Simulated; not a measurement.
## LiMnO2: exchange against strain, a fit and a prediction

One exchange coupling of LiMnO2 was computed for several values of isotropic strain. Fit a simple law to all rows but one, and predict the row left out.

Main program and level: unnamed code; PBEsol with U = 4 eV on Mn d; plane-wave spin-polarised DFT, collinear, PAW, exchange couplings from one run's states; PAW set soft_1.

## (1) Set-up

It takes space group R-3m (No. 166, trigonal). The conventional cell has a = 3.022 Å, b = 3.022 Å, c = 14.650 Å, α = 90.00°, β = 90.00°, γ = 120.00°. Li has 6 O at 2.20 Å nearest. Nearest to Mn lie 6 O at 2.07 Å. Nearest to O lie 3 Mn at 2.07 Å and 3 Li at 2.20 Å. Farther neighbours and most contacts between anions are not listed.

## (2) The reference run

File input.yaml:

```yaml
crystal:
  lattice:
    - [1.5111172702, 0.8724439627, 4.8833847127]
    - [-1.5111172702, 0.8724439627, 4.8833847127]
    - [0.0, -1.7448879254, 4.8833847127]
  atoms:
    - { symbol: Li, position: [0.5, 0.5, 0.5] }
    - { symbol: Mn, position: [0.0, 0.0, 0.0], spin: 3.7 }
    - { symbol: O, position: [0.25758, 0.25758, 0.25758] }
    - { symbol: O, position: [0.74242, 0.74242, 0.74242] }
magnetization:
  spin_polarized: true
kpoints:
  mp_grid: { grid: [10, 10, 10] }
  band_path:
    path:
      - [0.0, 0.0, 0.0]
      - [0.5, 0.5, 0.5]
      - [0.8120547875, 0.1879452125, 0.5]
      - [0.5, -0.1879452125, 0.1879452125]
      - [0.5, 0.0, 0.0]
      - [0.0, 0.0, 0.0]
      - [0.3439726063, -0.3439726063, 0.0]
    npoints: 11
hamiltonian:
  xc: pbesol
  hubbard:
    sites: [{ species: Mn, l: d, u_eff: 4.0, starting_ns: occupation_matrices }]
    projectors: ortho-atomic
  pseudopotentials: { kind: paw, paw: { folder: soft_1 }, xc_functional: pbe }
scf:
  occupations: { method: fermi_dirac, width: 0.05 }
  lower_state_search: "off"
output:
  write_bands: true
  eigenstates:
    nscf_kmesh: { grid: [10, 10, 10] }
    top_band: c30
    exchange_couplings: { magnetic: [{ species: Mn }] }
checkpoint:
  read: ground.run
```

Command:

```bash
> dft run input.yaml --threads 4 --pin off --max-ram 8192MiB --backend cpu --events-out ev --progress --plain --runs-dir out
```

Numbers of over 12 decimals in the logs are rounded to 6 here.

The log of the run:

```text
[...]
k-point 0 ↑: bands = [... 11 lower, 4.3996, 6.1003, 6.9348, 6.9348, 6.9956, 9.3532, 9.3532, 12.5627, ... 2 higher]
  k-point 1 ↑: bands = [... 11 lower, 4.2857, 5.9225, 6.7810, 6.9704, 7.0592, 8.9996, 9.2822, 13.0295, ... 2 higher]
  k-point 2 ↑: bands = [... 11 lower, 4.0715, 5.5797, 6.5126, 6.9530, 6.9553, 8.5222, 9.1463, 14.1264, ... 2 higher]
  k-point 115 ↓: bands = [... 11 lower, 6.6773, 6.6773, 12.0038, 12.0038, 12.2354, 13.2690, 13.2690, 14.5688, ... 2 higher]
Occupation matrices written to <dir>
[key lines of the parts left out:]
SCF converged after 11 iterations
Magnetization: 4.0000 μB (17.0000 up, 13.0000 down)
Free energy (F): -5193.627018 eV
Fermi energy:    8.859382 eV
```

Run time: 65 s. Hardware: 4 threads of Intel Xeon Platinum 8375C at 2.90GHz (Ice Lake), shared host; peak memory 1.1 GiB; 4.2 min of CPU time.

The state is ferromagnetic, the couplings are taken by the formula for constrained moments, and E = −Σ J_ij e_i·e_j over ordered pairs of unit vectors. The series follows the Mn–Mn pairs at 6.04 Å that are the strongest in this run. The other runs scale the cell and the atoms with it by 1 + ε, without relaxing, and converge the same order anew.

## (3) The series

| strain ε (%) | J (meV) | mean-field temperature (K) | largest moment (μB) | cheapest rotation on the mesh | gap |
| --- | --- | --- | --- | --- | --- |
| -4 | 4.008 | 297 | 3.50 | not negative | none |
| -2 | ? | ? | ? | ? | ? |
| -1 | 3.61 | 401 | 3.63 | not negative | none |
| 0 | 3.487 | 424 | 3.68 | not negative | none |
| +1 | 3.369 | 445 | 3.72 | not negative | none |
| +2 | 3.258 | 459 | 3.76 | not negative | none |
| +4 | 3.032 | 484 | 3.85 | not negative | none |

The cheapest rotation is the lowest energy of a small turn of the moments; a negative one marks a state that is not the lowest by its couplings. Wanted: J at strain ε = -2 %.

## (4) The fit

J is a net of several terms, and no law is assured; as a first guess try a power of the distance, |J| ∝ d^(−n), a straight line of ln|J| against ln(1 + ε): ln|J| = a + b ln(1 + ε), with n = −b.

| x = ln(1 + ε) | y = ln\|J\| | x − x̄ | y − ȳ | fit |
| --- | --- | --- | --- | --- |
| -0.04082 | 1.388 | -0.0438 | 0.151 | 1.390 |
| -0.01005 | 1.284 | -0.0131 | 0.0460 | 1.283 |
| 0 | 1.249 | -0.00302 | 0.0114 | 1.248 |
| 0.009950 | 1.215 | 0.00693 | -0.0230 | 1.214 |
| 0.01980 | 1.181 | 0.0168 | -0.0566 | 1.179 |
| 0.03922 | 1.109 | 0.0362 | -0.128 | 1.112 |

With x̄ = 0.003017 and ȳ = 1.238, least squares gives b = Σ(x − x̄)(y − ȳ)/Σ(x − x̄)² = -3.473 and a = ȳ − b x̄ = 1.248. At x = -0.02020 the line gives y = 1.318, so J = 3.74 meV.

## (5) Results

```json
{
 "J predicted by the fit": "3.74 meV",
 "J of the withheld run": "3.74 meV",
 "mean-field temperature of the withheld run": "373 K",
 "largest moment of the withheld run": "3.59 μB",
 "its cheapest rotation and gap": "not negative, none"
}
```

What this shows: The fit predicts 3.74 meV, and the withheld run gave 3.74 meV: a miss of under 1 %. The line holds the rows used within 1 % of J. The mean exponent is n = 3.5; between neighbouring rows it runs from 3.4 to 3.7. At +1, +2 and +4 another pair is stronger than the one followed.

What this leaves open: Computed site moments are counted inside spheres whose size follows the cell. Atoms were strained with the cell and not relaxed. Temperatures are mean-field values for classical spins, which lie above the model's own transition. Against total energies, these couplings put the other orders at 36 meV («antiferro q=(0,1/2,1/2) +−», self-consistent 17), 46 meV («antiferro q=(0,0,1/2) +−», self-consistent 20) and 26 meV («antiferro q=(1/2,1/2,1/2) +−», self-consistent 34) a magnetic atom above «ferro +» (free energies at a smearing of 0.05 eV; pairs out to 11.6 Å, the last 1 Å of which moves the sums by up to 0.12 meV; q in fractions of the reciprocal vectors of the smallest cell; some runs did not keep their typed orbital occupations). The cell is a computed entry of a database, at its computed volume; whether it is the phase that this substance takes at low temperature was not checked, so the results belong to this structure alone. The program's own search for lower states was off in the run that this rests on. This state has no gap, for one spin at least. Whether the real crystal is a metal was not checked: correlation or a distortion that this level or cell lacks can open a gap in such compounds, and a U can create order in a metal.

[Logs and program files are shortened in this print: banners, set-up blocks, solver, clock and traceback lines can be left out without a mark of their own.]

[Logs are printed without paths, hosts, clocks, repeated set-up lines and the standing remarks that a program may print on its own settings, such as how far it seeks lower states.]

[Hosts, paths, dates, database ids (printed as entryN), source tags and the programs' standing remarks are cut or masked in the printed files.]

[Where a cell is said to come from a database of computed structures, the database is the Materials Project.]
